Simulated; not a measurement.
# Be3N2 (P6_3/mmc): V_Be (site 1), q = 0

Wanted: the geometry of V_Be (site 1) at charge 0 in Be3N2 (P6_3/mmc), and the states that it brings. We take a cell of 120 host atoms with 1 Be taken out.

Main program and level: unnamed code; plane-wave PAW DFT, PBEsol; relaxation and single points of a defect supercell.

### Step 1. Starting point

The cell holds 119 atoms: 71 Be and 48 N. Cell: a = 9.829 Å, b = 9.829 Å, c = 9.710 Å, α = 90.0°, β = 90.0°, γ = 120.0°. It derives from Be3N2 (space group P6_3/mmc). Nearest the centre at fractional (0.500, 0.667, 0.578): N117 at 1.67 Å, N111 at 1.81 Å, N54 at 1.81 Å, N112 at 1.81 Å, Be100 at 2.23 Å, Be42 at 2.23 Å, Be99 at 2.23 Å, Be105 at 2.34 Å.

The host's dielectric constants go in as inputs: (4.54, 4.54, 5.47) for the electrons alone, (11.71, 11.71, 32.82) with the ions, from a response run on this crystal (DFPT, PBEsol) at that run's own cell.

The cell's shortest repeat is 9.7 Å.

Spin is on, and the cell's moment is fixed at 2 μB.

### Step 2. Relaxing the atoms, PBEsol

Each atom starts 0.05 Å or so off its site in a random direction: a symmetric start keeps its symmetry, and would miss off-centre moves and Jahn–Teller distortions. Forces are taken at one point at (¼, ¼, ¼). The moment is locked at 2 μB to get this spin state; other moments, where tried, are runs of their own.

q0_M2.relax/input.yaml

```yaml
crystal:
  lattice:
    - [4.25594168, 2.45716908, 0.0]
    - [-4.25594168, 2.45716908, 0.0]
    - [0.0, 0.0, 9.71005664]
  atoms:
    - { symbol: Be, position: [0.0, 0.66666667, 0.07824696] }
    - { symbol: Be, position: [0.33333333, 0.33333333, 0.07824696] }
    - { symbol: Be, position: [0.66666667, 0.0, 0.07824696] }
    - { symbol: Be, position: [0.0, 0.33333333, 0.57824696] }
    - { symbol: Be, position: [0.33333333, 0.0, 0.57824696] }
    - { symbol: Be, position: [0.66666667, 0.66666667, 0.57824696] }
    - { symbol: Be, position: [0.0, 0.33333333, 0.92175304] }
    - { symbol: Be, position: [0.33333333, 0.0, 0.92175304] }
    - { symbol: Be, position: [0.66666667, 0.66666667, 0.92175304] }
    - { symbol: Be, position: [0.0, 0.66666667, 0.42175304] }
    - { symbol: Be, position: [0.33333333, 0.33333333, 0.42175304] }
    - { symbol: Be, position: [0.66666667, 0.0, 0.42175304] }
    - { symbol: Be, position: [0.0, 0.0, 0.25] }
    - { symbol: Be, position: [0.33333333, 0.66666667, 0.25] }
    - { symbol: Be, position: [0.66666667, 0.33333333, 0.25] }
    - { symbol: Be, position: [0.0, 0.0, 0.75] }
    - { symbol: Be, position: [0.33333333, 0.66666667, 0.75] }
    - { symbol: Be, position: [0.66666667, 0.33333333, 0.75] }
    - { symbol: "N", position: [0.0, 0.0, 0.0] }
    - { symbol: "N", position: [0.33333333, 0.66666667, 0.0] }
    - { symbol: "N", position: [0.66666667, 0.33333333, 0.0] }
    - { symbol: "N", position: [0.0, 0.0, 0.5] }
    - { symbol: "N", position: [0.33333333, 0.66666667, 0.5] }
    - { symbol: "N", position: [0.66666667, 0.33333333, 0.5] }
    - { symbol: "N", position: [0.0, 0.66666667, 0.25] }
    - { symbol: "N", position: [0.33333333, 0.33333333, 0.25] }
    - { symbol: "N", position: [0.66666667, 0.0, 0.25] }
    - { symbol: "N", position: [0.0, 0.33333333, 0.75] }
    - { symbol: "N", position: [0.33333333, 0.0, 0.75] }
    - { symbol: "N", position: [0.66666667, 0.66666667, 0.75] }
  supercell: [2, 2, 1]
  defects: [{ vacancy: 93 }]
basis:
  ecutwfc: 420
  xc_grid: 2
hamiltonian:
  xc: pbesol
kpoints:
  mp_grid: { grid: [1, 1, 1], shift: [0.25, 0.25, 0.25] }
magnetization:
  spin_polarized: true
  initial_magnetization: 2
  spin_locking: { lock_magnetization: hard }
scf:
  occupations: { method: fixed }
  max_iter: 60
output:
  forces: true
  charged_corrections:
    epsilon: [4.54, 4.54, 5.47]
    static_epsilon: [11.71, 11.71, 32.82]
relax:
  f_tol: 0.02
  max_steps: 80
  random_displacement: { amplitude: 0.05, seed: 6053 }
checkpoint:
  write: "../q0_M2.relax.run"
  compress: false
  write_wavefunctions: true
  write_every: 100000
```

Run with:

```sh
$ dft run input.yaml --threads 4 --pin off --max-ram 7536MiB --backend cpu --events-out ev --progress --plain --runs-dir out
```

Numbers of over 12 decimals in the logs are rounded to 6 here.

The program printed:

```text
[... repeated set-up lines and file paths are left out, and long positions are rounded to six places ...]
Engine: dft, aarch64-unknown-linux-gnu
Pseudopotentials: kind: paw
Pseudopotential: Be, paw, valence charge 2, recommended cutoff 420 eV (normal), Be.paw
Pseudopotential: N, paw, valence charge 5, recommended cutoff 420 eV (normal), N.paw
Functional definition: PBEsol
  exchange = pbesol_x
  correlation = pbesol_c
Crystal: 119 atoms, lattice volume = 812.349 Å³
Basis set: ecut = 420 eV, 15933 PW (Γ), exchange–correlation on 144×144×144 points (8 copies of the dense FFT grid, shifted against one another)
Bands: 311, of which v1, the nominal top of the filled ones, is band 191 counted from 1 (190 counted from 0)
Symmetry: 1 space group operations
k-points: 1
Non-local potential: Be, projectors of the file, l = 0: 2, l = 1: 2, l = 2: 1
Non-local potential: N, projectors of the file, l = 0: 2, l = 1: 2, l = 2: 1
PAW form: soft (Blöchl's): semilocal exchange-correlation on the pseudo side does not see the compensation charge
PAW frozen core: Be, regenerated for the run's functional, and the local potential with it (the file was generated under x = pbe(κ = 0.804, μ = 0.219515), c = pbe(β = 0.066725))
PAW frozen core: N, regenerated for the run's functional, and the local potential with it (the file was generated under x = pbe(κ = 0.804, μ = 0.219515), c = pbe(β = 0.066725))
PAW one-centre angular grid: Be, 110 points (default); XC on 64 Gauss nodes
PAW one-centre angular grid: N, 110 points (default); XC on 64 Gauss nodes
Initial density: superposition of atomic densities (chi_scale 0.1, normalization cell, long waves kept (reshape's long-wave potential 0.14 eV rms))
Starting moments: Σ|m| = 2 μB on 119 of 119 sites
Initial wavefunctions: pseudopotential atomic-orbital guess
Functional: x = pbesol(κ = 0.804, μ = 0.123457), c = pbesol(β = 0.046)
SCF iter   1: F=—  HF=-24747.997034 eV  |F-HF|=—  |Δ(HF+E_count)|=         —  Δρ=6.10e-2 (↑5.97e-2 ↓6.10e-2)  dr2=1.35e2  dr2_m=6.26e-1  M=2.000 μB ∫|m|=2.002 μB  β_m=0.30  ethr=3.10e-3  ⟨swp⟩=6.0  Hψ=2586  notcnv=0  defer=232
preconditioner: auto → Resta (q_TF=auto, 2.406 Å⁻¹)  ε∞=3.4  [insulator: Δε(μ)=0.093 eV  Ē_g=16.297 eV  n_scr=198 (ndim 8)  ℏωp=25.5 eV  f_vac=0.000  ε∞_Penn≈3.4]
spin=Collinear: Resta preconditioning applied to the charge; magnetization (m = ρ↑ − ρ↓) channel mixes plain (no charge-response kernel on spin).
SCF iter   2: F=—  HF=-24717.400057 eV  |F-HF|=—  |Δ(HF+E_count)|=    3.06e1  Δρ=3.25e-2 (↑3.13e-2 ↓3.25e-2)  dr2=3.70e1  dr2_m=3.34e-1  M=2.000 μB ∫|m|=2.010 μB  β_m=0.44  ethr=3.10e-3  ⟨swp⟩=2.0  Hψ=1023  notcnv=0  defer=232
SCF iter   3: F=—  HF=-24709.199359 eV  |F-HF|=—  |Δ(HF+E_count)|=    8.20e0  Δρ=2.37e-2 (↑1.45e-2 ↓2.37e-2)  dr2=1.21e1  dr2_m=4.41e-1  M=2.000 μB ∫|m|=2.082 μB  β_m=0.42  ethr=3.10e-3  ⟨swp⟩=2.5  Hψ=890  notcnv=0  defer=232
SCF iter   4: F=—  HF=-24707.700495 eV  |F-HF|=—  |Δ(HF+E_count)|=    1.50e0  Δρ=1.02e-2 (↑9.16e-3 ↓1.02e-2)  dr2=2.07e0  dr2_m=2.66e-2  M=2.000 μB ∫|m|=2.064 μB  β_m=0.55  ethr=3.10e-3  ⟨swp⟩=2.0  Hψ=673  notcnv=0  defer=235
SCF iter   5: F=—  HF=-24707.627017 eV  |F-HF|=—  |Δ(HF+E_count)|=   7.35e-2  Δρ=8.41e-3 (↑3.35e-3 ↓8.41e-3)  dr2=1.61e0  dr2_m=7.47e-2  M=2.000 μB ∫|m|=2.122 μB  β_m=0.44  ethr=5.43e-4  ⟨swp⟩=2.5  Hψ=811  notcnv=0  defer=235
SCF iter   6: F=—  HF=-24707.453865 eV  |F-HF|=—  |Δ(HF+E_count)|=   1.73e-1  Δρ=3.96e-3 (↑1.17e-3 ↓3.96e-3)  dr2=2.44e-1  dr2_m=2.31e-2  M=2.000 μB ∫|m|=2.122 μB  β_m=0.44  ethr=4.22e-4  ⟨swp⟩=2.0  Hψ=814  notcnv=0  defer=235
SCF iter   7: F=—  HF=-24707.448282 eV  |F-HF|=—  |Δ(HF+E_count)|=   5.58e-3  Δρ=2.84e-3 (↑8.34e-4 ↓2.84e-3)  dr2=1.38e-1  dr2_m=1.18e-2  M=2.000 μB ∫|m|=2.126 μB  β_m=0.39  ethr=6.40e-5  ⟨swp⟩=2.0  Hψ=521  notcnv=0  defer=235
SCF iter   8: F=—  HF=-24707.444474 eV  |F-HF|=—  |Δ(HF+E_count)|=   3.81e-3  Δρ=1.38e-3 (↑5.52e-4 ↓1.38e-3)  dr2=2.58e-2  dr2_m=2.98e-3  M=2.000 μB ∫|m|=2.131 μB  β_m=0.40  ethr=3.62e-5  ⟨swp⟩=2.0  Hψ=689  notcnv=0  defer=235
SCF iter   9: F=—  HF=-24707.445206 eV  |F-HF|=—  |Δ(HF+E_count)|=   7.31e-4  Δρ=5.62e-4 (↑3.49e-4 ↓5.62e-4)  dr2=3.28e-3  dr2_m=5.01e-4  M=2.000 μB ∫|m|=2.135 μB  β_m=0.57  ethr=6.75e-6  ⟨swp⟩=2.0  Hψ=409  notcnv=0  defer=235
SCF iter  10: F=—  HF=-24707.446394 eV  |F-HF|=—  |Δ(HF+E_count)|=   1.19e-3  Δρ=1.89e-4 (↑1.13e-4 ↓1.89e-4)  dr2=5.05e-4  dr2_m=6.02e-5  M=2.000 μB ∫|m|=2.142 μB  β_m=0.55  ethr=8.59e-7  ⟨swp⟩=2.0  Hψ=808  notcnv=0  defer=235
SCF iter  11: F=—  HF=-24707.446474 eV  |F-HF|=—  |Δ(HF+E_count)|=   8.04e-5  Δρ=7.32e-5 (↑3.42e-5 ↓7.32e-5)  dr2=7.10e-5  dr2_m=1.09e-5  M=2.000 μB ∫|m|=2.144 μB  β_m=0.60  ethr=1.32e-7  ⟨swp⟩=2.5  Hψ=732  notcnv=0  defer=236
SCF iter  12: F=—  HF=-24707.446480 eV  |F-HF|=—  |Δ(HF+E_count)|=   5.68e-6  Δρ=2.30e-5 (↑1.15e-5 ↓2.30e-5)  dr2=6.40e-6  dr2_m=1.11e-6  M=2.000 μB ∫|m|=2.145 μB  β_m=0.71  ethr=2.62e-9  ⟨swp⟩=2.0  Hψ=1364  notcnv=0
SCF iter  13: F=—  HF=-24707.446481 eV  |F-HF|=—  |Δ(HF+E_count)|=   9.99e-7  Δρ=8.54e-6 (↑3.40e-6 ↓8.54e-6)  dr2=1.18e-6  dr2_m=1.27e-7  M=2.000 μB ∫|m|=2.145 μB  β_m=0.64  ethr=1.67e-9  ⟨swp⟩=3.0  Hψ=1022  notcnv=0
SCF iter  14: F=-24707.446480 eV  HF=-24707.446481 eV  |F-HF|=1.07e-6  |Δ(HF+E_count)|=   3.05e-8  Δρ=8.13e-6 (↑2.46e-6 ↓8.13e-6)  dr2=1.26e-6  dr2_m=8.49e-8  M=2.000 μB ∫|m|=2.146 μB  ethr=3.09e-10  ⟨swp⟩=3.0  Hψ=1005  notcnv=0
SCF 1 converged in 14 iterations: F = -24707.446480 eV  dr2 = 1.26e-6
  greatest PAW one-centre occupation: 0.805 electrons in one spin orbital (limit 2), on the N atom at site 116 (counted from 0), in its partial waves of l = 0
relax step   1: F+E_penalty+E_count = -24707.44647968 eV  Δ(F+E_penalty+E_count) = +0.000e0 eV  max|allowed force component| = 2.370e0 eV/Å  Δτ_max = 0.0000 Å  (14 SCF iters, dr2 threshold 1.00e-5 eV, accepted)
[... the SCF cycles and remarks between the steps are left out from here to the last step ...]
relax step   2: F+E_penalty+E_count = -24709.88705629 eV  Δ(F+E_penalty+E_count) = -2.441e0 eV  max|allowed force component| = 1.153e0 eV/Å  Δτ_max = 0.1094 Å  (9 SCF iters, dr2 threshold 1.00e-4 eV, accepted)
relax step   3: F+E_penalty+E_count = -24711.13540936 eV  Δ(F+E_penalty+E_count) = -1.248e0 eV  max|allowed force component| = 2.234e-1 eV/Å  Δτ_max = 0.2000 Å  (9 SCF iters, dr2 threshold 8.30e-5 eV, accepted)
relax step   4: F+E_penalty+E_count = -24711.20071531 eV  Δ(F+E_penalty+E_count) = -6.531e-2 eV  max|allowed force component| = 1.692e-1 eV/Å  Δτ_max = 0.1564 Å  (10 SCF iters, dr2 threshold 3.12e-6 eV, accepted)
relax step   5: F+E_penalty+E_count = -24711.23108630 eV  Δ(F+E_penalty+E_count) = -3.037e-2 eV  max|allowed force component| = 1.589e-1 eV/Å  Δτ_max = 0.1389 Å  (9 SCF iters, dr2 threshold 1.79e-6 eV, accepted)
relax step   6: F+E_penalty+E_count = -24711.25683308 eV  Δ(F+E_penalty+E_count) = -2.575e-2 eV  max|allowed force component| = 2.972e-1 eV/Å  Δτ_max = 0.1560 Å  (8 SCF iters, dr2 threshold 1.45e-5 eV, accepted)
relax step   7: F+E_penalty+E_count = -24711.26847078 eV  Δ(F+E_penalty+E_count) = -1.164e-2 eV  max|allowed force component| = 2.571e-1 eV/Å  Δτ_max = 0.0557 Å  (7 SCF iters, dr2 threshold 7.78e-5 eV, accepted)
relax step   8: F+E_penalty+E_count = -24711.28220300 eV  Δ(F+E_penalty+E_count) = -1.373e-2 eV  max|allowed force component| = 1.494e-1 eV/Å  Δτ_max = 0.0202 Å  (6 SCF iters, dr2 threshold 4.95e-5 eV, accepted)
relax step   9: F+E_penalty+E_count = -24711.29211916 eV  Δ(F+E_penalty+E_count) = -9.916e-3 eV  max|allowed force component| = 8.267e-2 eV/Å  Δτ_max = 0.0342 Å  (7 SCF iters, dr2 threshold 7.55e-6 eV, accepted)
relax step  10: F+E_penalty+E_count = -24711.29097084 eV  Δ(F+E_penalty+E_count) = +1.148e-3 eV  max|allowed force component| = 1.571e-1 eV/Å  Δτ_max = 0.0705 Å  (8 SCF iters, dr2 threshold 2.09e-6 eV, rejected (line search))
relax step  11: F+E_penalty+E_count = -24711.29840445 eV  Δ(F+E_penalty+E_count) = -6.285e-3 eV  max|allowed force component| = 4.294e-2 eV/Å  Δτ_max = 0.0344 Å  (9 SCF iters, accepted)
relax step  12: F+E_penalty+E_count = -24711.28458965 eV  Δ(F+E_penalty+E_count) = +1.381e-2 eV  max|allowed force component| = 1.635e-1 eV/Å  Δτ_max = 0.0384 Å  (9 SCF iters, dr2 threshold 4.98e-7 eV, rejected (line search))
relax step  13: F+E_penalty+E_count = -24711.29837926 eV  Δ(F+E_penalty+E_count) = +2.519e-5 eV  max|allowed force component| = 4.464e-2 eV/Å  Δτ_max = 0.0165 Å  (9 SCF iters, rejected (line search))
SCF iter   1: F=—  HF=-24711.299612 eV  |F-HF|=—  |Δ(HF+E_count)|=         —  Δρ=2.72e-4 (↑1.67e-4 ↓2.72e-4)  dr2=1.67e-3  dr2_m=7.49e-5  M=2.000 μB ∫|m|=2.162 μB  β_m=0.30  ethr=6.66e-6  ⟨swp⟩=4.5  Hψ=1154  notcnv=0  defer=236
SCF iter   2: F=—  HF=-24711.299336 eV  |F-HF|=—  |Δ(HF+E_count)|=   2.76e-4  Δρ=1.59e-4 (↑1.08e-4 ↓1.59e-4)  dr2=5.60e-4  dr2_m=2.76e-5  M=2.000 μB ∫|m|=2.162 μB  β_m=0.45  ethr=4.36e-7  ⟨swp⟩=1.0  Hψ=638  notcnv=0  defer=236
SCF iter   3: F=—  HF=-24711.299210 eV  |F-HF|=—  |Δ(HF+E_count)|=   1.26e-4  Δρ=1.16e-4 (↑4.68e-5 ↓1.16e-4)  dr2=3.09e-4  dr2_m=1.80e-5  M=2.000 μB ∫|m|=2.162 μB  β_m=0.42  ethr=1.47e-7  ⟨swp⟩=2.0  Hψ=682  notcnv=0  defer=228
SCF iter   4: F=—  HF=-24711.299175 eV  |F-HF|=—  |Δ(HF+E_count)|=   3.48e-5  Δρ=2.99e-5 (↑2.00e-5 ↓2.99e-5)  dr2=1.51e-5  dr2_m=1.40e-6  M=2.000 μB ∫|m|=2.162 μB  β_m=0.47  ethr=8.10e-8  ⟨swp⟩=2.0  Hψ=682  notcnv=0  defer=228
SCF iter   5: F=—  HF=-24711.299100 eV  |F-HF|=—  |Δ(HF+E_count)|=   7.51e-5  Δρ=8.20e-6 (↑7.55e-6 ↓8.20e-6)  dr2=1.40e-6  dr2_m=1.14e-7  M=2.000 μB ∫|m|=2.162 μB  β_m=0.60  ethr=3.95e-9  ⟨swp⟩=2.0  Hψ=701  notcnv=0  defer=228
SCF iter   6: F=—  HF=-24711.299100 eV  |F-HF|=—  |Δ(HF+E_count)|=   1.63e-7  Δρ=3.21e-6 (↑2.33e-6 ↓3.21e-6)  dr2=2.26e-7  dr2_m=1.37e-8  M=2.000 μB ∫|m|=2.162 μB  β_m=0.58  ethr=3.66e-10  ⟨swp⟩=2.0  Hψ=719  notcnv=0  defer=228
iter 7 did not close the SCF: its close was put off for a magnetic moment that had not settled (scf_convergence_deferred on its scf_iter line)
SCF iter   7: F=-24711.299100 eV  HF=-24711.299100 eV  |F-HF|=1.35e-9  |Δ(HF+E_count)|=   2.95e-8  Δρ=7.70e-7 (↑7.42e-7 ↓7.70e-7)  dr2=1.08e-8  dr2_m=7.83e-10  M=2.000 μB ∫|m|=2.162 μB  β_m=0.73  ethr=2.62e-11  ⟨swp⟩=3.0  Hψ=1322  notcnv=0
SCF iter   8: F=-24711.299100 eV  HF=-24711.299100 eV  |F-HF|=6.58e-10  |Δ(HF+E_count)|=   1.45e-9  Δρ=2.10e-7 (↑1.76e-7 ↓2.10e-7)  dr2=1.10e-9  dr2_m=3.46e-11  M=2.000 μB ∫|m|=2.162 μB  ethr=2.83e-12  ⟨swp⟩=1.0  Hψ=1314  notcnv=0
SCF 14 converged in 8 iterations: F = -24711.299100 eV  dr2 = 1.10e-9
relax step  14: F+E_penalty+E_count = -24711.29909993 eV  Δ(F+E_penalty+E_count) = -6.955e-4 eV  max|allowed force component| = 7.881e-3 eV/Å  Δτ_max = 0.0080 Å  (8 SCF iters, accepted)
NSCF: frozen V_eff on 1 k-points
the band table was solved once a step of the walk had ended and its energy, with any forces and stress, was formed, with the checks that follow a solve (3229 applications of the Hamiltonian). They found nothing against the state; [...]
SCF converged after 8 iterations
Stability checked in part: among states of this total moment the steps that led to this state did not find it unstable. No probe was made; neither looks for a lower state of another moment (fixed_total_moment; see scf.lower_state_search)
Magnetization: 2.0000 μB (192.0000 up, 190.0000 down)
Absolute magnetization: 2.1642 μB (∫|ρ↑−ρ↓|, with the PAW one-centre terms)
Spin contamination: 0.0021 ħ² per cell (⟨S²⟩ above its minimum at these occupations)
Per-site moments (μB) at R_I (Å): [(0.000119032, 0.688890), (0.000120254, 0.689000), (-1.977610954609024e-5, 0.688944), [... 116 left out ...]
Free energy (F): -24711.299100 eV
Harris-Foulkes:  -24711.299100 eV  (|F-HF|=6.58e-10)
Internal energy: -24711.299100 eV  (E = F + TS)
E sigma→0 (E₀):  -24711.299100 eV
Fermi energy:    7.592281 (↑ 7.592281, ↓ 7.382708) eV
--- Per-component energies (eV) ---
  E_band       = 630.487646
  E_kinetic    = 7930.538729
  E_local      = -9750.928969  (includes V_loc(G=0)·N_el)
  E_nonlocal   = 2515.442730
  E_hartree    = 3089.346214
  E_xc         = -4310.294025
  E_vxc        = -5205.401842  (∫ρ·V_xc dr)
  E_paw        = -9961.552523  (= ΣΔE_a)
  E_vpaw       = -1037.860024  (= ΣTr[D̂ρ^β])
  E_aug_tail   = 0.004630  (compensation charges beyond the density's cutoff)
  E_ewald      = -14225.881355
  E_core_change = 2.025468  (= ΣΔE_core)
  E_smearing   = -0.000000  (= −TS)
  E_closure    = 0.000000  (closes the sum)
  Σ components = -24711.299100   (vs F -24711.299100, Δ=0.00e0)
--- Forces (eV/Å), atoms counted from 1 ---
  atom   1  Be     0.00211438     0.00145432    -0.00275715
  atom   2  Be    -0.00092775     0.00246602    -0.00101105
  [... 39 atoms left out ...]
  atom  42  Be    -0.00005419    -0.00056128     0.00020022
  [... 5 atoms left out ...]
  atom  48  Be     0.00205220    -0.00054774    -0.00063820
  [... 5 atoms left out ...]
  atom  54  N     -0.00148371     0.00111396    -0.00055392
  [... 44 atoms left out ...]
  atom  99  Be     0.00123464     0.00101086     0.00007672
  atom 100  Be    -0.00079525     0.00126846    -0.00074522
  [... 4 atoms left out ...]
  atom 105  Be    -0.00248963     0.00050959    -0.00788128
  atom 106  Be     0.00057929     0.00110825     0.00206466
  [... 4 atoms left out ...]
  atom 111  N     -0.00055512     0.00233502     0.00522605
  atom 112  N      0.00032755    -0.00122143    -0.00029129
  [... 4 atoms left out ...]
  atom 117  N     -0.00002799    -0.00319038     0.00126230
  [... 2 atoms left out ...]
  max |Σ_I F_I| component: 6.15e-6 eV/Å
--- Band table (eV) ---
  k-point 0 ↑: bands = ["-8.3205", "-8.0696", "-8.0184", "-7.9319", [... 303 left out ...] "19.4283", "19.4421", "19.5060", "19.5081"]
  k-point 0 ↓: bands = ["-8.2922", "-8.0436", "-7.9879", "-7.9026", [... 303 left out ...] "19.4464", "19.4538", "19.5221", "19.5267"]
--- Relaxed structure (14 steps of the walk, 11 accepted, 0 SCFs on fresh bases) ---
  F+E_penalty+E_count = -24711.29909993 eV   max|allowed force component| = 7.881e-3 eV/Å
  atoms:
    - { symbol: Be, position: [0.005535, 0.335768, 0.077793] }
    - { symbol: Be, position: [0.168709, 0.172026, 0.077708] }
    [... 39 atoms left out ...]
    - { symbol: Be, position: [0.349153, 0.515923, 0.433235] }
    [... 5 atoms left out ...]
    - { symbol: Be, position: [0.342255, 0.669879, 0.707398] }
    [... 5 atoms left out ...]
    - { symbol: N, position: [0.323803, 0.667322, 0.507087] }
    [... 44 atoms left out ...]
    - { symbol: Be, position: [0.499083, 0.817213, 0.432926] }
    - { symbol: Be, position: [0.650685, 0.665862, 0.433042] }
    [... 4 atoms left out ...]
    - { symbol: Be, position: [0.503017, 0.508711, 0.708086] }
    - { symbol: Be, position: [0.656896, 0.823727, 0.701372] }
    [... 4 atoms left out ...]
    - { symbol: N, position: [0.500583, 0.490406, 0.506763] }
    - { symbol: N, position: [0.675620, 0.842358, 0.508229] }
    [... 4 atoms left out ...]
    - { symbol: N, position: [0.496865, 0.663494, 0.762371] }
    [... 2 atoms left out ...]
```

The job ended after 8.1 min (4 threads of Arm Neoverse V1, shared host; peak memory 2.9 GiB; 32 min of CPU time).

Step by step:

```
step  energy less that of the first step (eV)  largest force component (eV/Å)
   1                                   0.0000                          2.3704
   2                                  -2.4406                          1.1525
   3                                  -3.6889                          0.2234
   4                                  -3.7542                          0.1692
   5                                  -3.7846                          0.1589
   6                                  -3.8104                          0.2972
   7                                  -3.8220                          0.2571
   8                                  -3.8357                          0.1494
   9                                  -3.8456                          0.0827
  10                                  -3.8445                          0.1571
  11                                  -3.8519                          0.0429
  12                                  -3.8381                          0.1635
  13                                  -3.8519                          0.0446
  14                                  -3.8526                          0.0079
```

Relaxation steps 10, 12, 13 were tried and not accepted.

The atoms that moved most (Å, from the sites as typed, ahead of the random displacement, the mean shift of all atoms taken out):

```
 atom      dx      dy      dz  length
Be106  -0.001  -0.093  -0.472   0.481
 Be48   0.049   0.062  -0.413   0.421
Be105  -0.048   0.060  -0.407   0.414
 Be73   0.020  -0.007   0.229   0.230
Be104  -0.020  -0.007   0.224   0.225
 Be14   0.000   0.026   0.224   0.225
 Be42  -0.001   0.158   0.112   0.194
 Be99   0.130  -0.081   0.109   0.188
```

The largest force component ends at 0.0079 eV/Å, within the tolerance of 0.02 eV/Å. The energy fell by 3.85 eV, counted from the randomly displaced start.

The atoms nearest to the centre after the run:

```
 atom  distance (Å)
 N117         1.788
 N112         1.856
  N54         1.868
 N111         1.869
Be106         1.952
 Be48         2.007
Be105         2.012
 Be42         2.044
Be100         2.048
 Be99         2.048
```

[end of part 1 of 2]

[Logs are printed without paths, hosts, clocks, repeated set-up lines and the standing remarks that a program may print on its own settings, such as how far it seeks lower states.]

[Hosts, paths, dates, database ids (printed as entryN), source tags and the programs' standing remarks are cut or masked in the printed files.]

[A defect's name tells the site on which it was built; relaxed atoms can leave that site.]

[For some hosts the program warned that the k-mesh of the response run may be too coarse for force constants and the static dielectric constant; such warnings are not shown here.]
